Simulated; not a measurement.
# Magnetic state of CaGdAlO4 from several starts

A self-consistent run ends on one state, which hangs on the start. Several orders of CaGdAlO4 are therefore started and their energies compared.

Calculated with an electronic-structure code; LDA with U = 7.8 eV on Gd f; plane-wave spin-polarised DFT, collinear, default PAW files, self-consistent single point.

Most raw output is cut from this account.

## (1) The starting structure

The structure is tetragonal, space group I4mm (No. 107). The conventional cell has a = 3.695 Å, b = 3.695 Å, c = 11.967 Å, α = 90.00°, β = 90.00°, γ = 90.00°. Nearest to Ca lie 9 O at 2.27 to 2.63 Å. Nearest to Gd lie 9 O at 2.26 to 2.63 Å. Al has 6 O at 1.85 to 2.07 Å nearest. O has 1 Al at 2.07 Å and 1 Ca at 2.27 Å and 4 Gd at 2.63 Å nearest. O has 1 Al at 1.95 Å and 1 Gd at 2.26 Å and 4 Ca at 2.63 Å nearest. O has 2 Al at 1.85 Å and 2 Gd at 2.48 Å and 2 Ca at 2.55 Å nearest. Farther neighbours and most contacts between anions are not listed.

## (2) Run 1 (ferro +)

The first start has every moment pointing the same way.

File input.yaml:

```yaml
crystal:
  lattice:
    - [-1.847496, 1.847496, 5.98349]
    - [1.847496, -1.847496, 5.98349]
    - [1.847496, 1.847496, -5.98349]
  atoms:
    - { symbol: Ca, position: [0.642871, 0.642871, 0.0] }
    - { symbol: Gd, position: [0.357805, 0.357805, 0.0], spin: 7.0 }
    - { symbol: Al, position: [0.005618, 0.005618, 0.0] }
    - { symbol: O, position: [0.832842, 0.832842, 0.0] }
    - { symbol: O, position: [0.168855, 0.168855, 0.0] }
    - { symbol: O, position: [0.496004, 0.996004, 0.5] }
    - { symbol: O, position: [0.996004, 0.496004, 0.5] }
magnetization:
  spin_polarized: true
kpoints:
  mp_grid: { grid: [12, 12, 12] }
hamiltonian:
  xc: lda
  hubbard:
    sites: [{ species: Gd, l: f, u_eff: 7.8 }]
    projectors: ortho-atomic
scf:
  occupations: { method: fermi_dirac, width: 0.02 }
  lower_state_search: "off"
checkpoint:
  write: ground.run
  compress: false
  write_wavefunctions: false
  write_every: 100000
```

Command:

```console
> dft run input.yaml --threads 4 --pin off --max-ram 8192MiB --backend cpu --events-out ev --progress --plain --runs-dir out
```

It took 39 s on 4 threads of Arm Neoverse V1, shared host; peak memory 1.1 GiB.

Site moment by atom:

```csv
atom,site moment (μB)
Ca1,0.00
Gd2,6.85
Al3,0.00
O4,-0.03
O5,-0.01
O6,-0.01
O7,-0.01
```

The run ends ferromagnetic, with moments up to 6.85 μB.

## (3) Run 2 (antiferro q=(0,0,1/2) +−)

Wavevectors q are in fractions of the reciprocal vectors of the first cell as typed.

Opposed moments come next; the k mesh has the same density, so that energies compare.

This order needs a doubled cell of 14 atoms.

input.yaml, the sections that differ from step 2:

```yaml
crystal:
  lattice:
    - [-1.847496, 1.847496, 5.98349]
    - [1.847496, -1.847496, 5.98349]
    - [3.694992, 3.694992, -11.96698]
  atoms:
    - { symbol: Ca, position: [0.642871, 0.642871, 0.0] }
    - { symbol: Ca, position: [0.642871, 0.642871, 0.5] }
    - { symbol: Gd, position: [0.357805, 0.357805, 0.0], spin: 7.0 }
    - { symbol: Gd, position: [0.357805, 0.357805, 0.5], spin: -7.0 }
    - { symbol: Al, position: [0.005618, 0.005618, 0.0] }
    - { symbol: Al, position: [0.005618, 0.005618, 0.5] }
    - { symbol: O, position: [0.832842, 0.832842, 0.0] }
    - { symbol: O, position: [0.832842, 0.832842, 0.5] }
    - { symbol: O, position: [0.168855, 0.168855, 0.0] }
    - { symbol: O, position: [0.168855, 0.168855, 0.5] }
    - { symbol: O, position: [0.496004, 0.996004, 0.25] }
    - { symbol: O, position: [0.496004, 0.996004, 0.75] }
    - { symbol: O, position: [0.996004, 0.496004, 0.25] }
    - { symbol: O, position: [0.996004, 0.496004, 0.75] }
kpoints:
  mp_grid: { grid: [12, 12, 6] }
# magnetization, hamiltonian, scf, checkpoint: as in step 2
```

Run time: 92 s. Hardware: 4 threads; peak memory 2.8 GiB; 6.1 min of CPU time.

Site moment by atom:

```csv
atom,site moment (μB)
Ca1,0.00
Ca2,0.00
Gd3,6.85
Gd4,-6.85
Al5,0.00
Al6,0.00
O7,0.00
O8,0.00
O9,-0.01
O10,0.01
O11,0.00
O12,0.00
O13,0.00
O14,0.00
```

The run ends antiferromagnetic, with moments up to 6.85 μB, 0.0515 meV an atom above the first run in free energy.

## (4) Order 3, typed as antiferro q=(0,1/2,0) +−

A self-consistent run from these starting moments shows which magnetic state they lead to.

The cell is doubled to 14 atoms to hold this order.

This run holds the same structure in another cell (b 6.529 → 13.058 Å, c 13.058 → 6.529 Å).

input.yaml, the sections that differ from step 3:

```yaml
crystal:
  lattice:
    - [-1.847496, 1.847496, 5.98349]
    - [3.694992, -3.694992, 11.96698]
    - [1.847496, 1.847496, -5.98349]
  atoms:
    - { symbol: Ca, position: [0.642871, 0.3214355, 0.0] }
    - { symbol: Ca, position: [0.642871, 0.8214355, 0.0] }
    - { symbol: Gd, position: [0.357805, 0.1789025, 0.0], spin: 7.0 }
    - { symbol: Gd, position: [0.357805, 0.6789025, 0.0], spin: -7.0 }
    - { symbol: Al, position: [0.005618, 0.002809, 0.0] }
    - { symbol: Al, position: [0.005618, 0.502809, 0.0] }
    - { symbol: O, position: [0.832842, 0.416421, 0.0] }
    - { symbol: O, position: [0.832842, 0.916421, 0.0] }
    - { symbol: O, position: [0.168855, 0.0844275, 0.0] }
    - { symbol: O, position: [0.168855, 0.5844275, 0.0] }
    - { symbol: O, position: [0.496004, 0.498002, 0.5] }
    - { symbol: O, position: [0.496004, 0.998002, 0.5] }
    - { symbol: O, position: [0.996004, 0.248002, 0.5] }
    - { symbol: O, position: [0.996004, 0.748002, 0.5] }
kpoints:
  mp_grid: { grid: [12, 6, 12] }
# magnetization, hamiltonian, scf, checkpoint: as in step 3
```

Run time: 2 min. Hardware: 4 threads; peak memory 4 GiB.

Site moment by atom:

```csv
atom,site moment (μB)
Ca1,0.00
Ca2,0.00
Gd3,6.85
Gd4,-6.85
Al5,0.00
Al6,0.00
O7,0.00
O8,0.00
O9,-0.01
O10,0.01
O11,0.00
O12,0.00
O13,-0.01
O14,0.01
```

The run ends antiferromagnetic, with moments up to 6.85 μB, 0.0506 meV an atom below the first run in free energy.

## (5) The states side by side

Lowest of the starts tried; no proof of the ground state. Ranking, by row:

```csv
typed order,final state,order kept,energy over the lowest (meV an atom),energy (meV a magnetic atom),largest moment (μB),net moment (μB a cell),atoms
"antiferro q=(0,1/2,0) +-",antiferromagnetic,yes,0,0,6.849,0,14
ferro +,ferromagnetic,yes,0.051,0.354,6.848,7,7
"antiferro q=(0,0,1/2) +-",antiferromagnetic,yes,0.102,0.714,6.847,0,14
```

## (6) What came out

```yaml
lowest_state_found: antiferromagnetic (typed antiferro q=(0,1/2,0) +−)
largest_site_moment_in_that_state: 6.85 μB
net_moment_a_cell_in_that_state: 0 μB
next_state: ferromagnetic, 0.354 meV a magnetic atom higher
```

Of the runs that finished, the antiferromagnetic state from the start «antiferro q=(0,1/2,0) +−» lies lowest, with moments up to 6.85 μB, 0.35 meV a magnetic atom below the next, a ferromagnetic state. The two lowest states lie so close that the mesh, the functional or spin–orbit coupling could swap them. The moments on Gd change by no more than 1 % between the orders, so they keep their size.

**Limits.** Only 3 distinct end states were reached, which is no proof of the ground state: further patterns and wavevectors are not in the ranking. The cell is a computed entry of a database, at its computed volume; whether it is the phase that this substance takes at low temperature was not checked, so the results belong to this structure alone. The program's own search for lower states was off in the run that this rests on. The 4f shell is half filled, so it carries no orbital moment to first order.

[Logs and program files are shortened in this print: banners, set-up blocks, solver, clock and traceback lines can be left out without a mark of their own.]

[Logs are printed without paths, hosts, clocks, repeated set-up lines and the standing remarks that a program may print on its own settings, such as how far it seeks lower states.]

[Hosts, paths, dates, database ids (printed as entryN), source tags and the programs' standing remarks are cut or masked in the printed files.]

[Where a cell is said to come from a database of computed structures, the database is the Materials Project.]
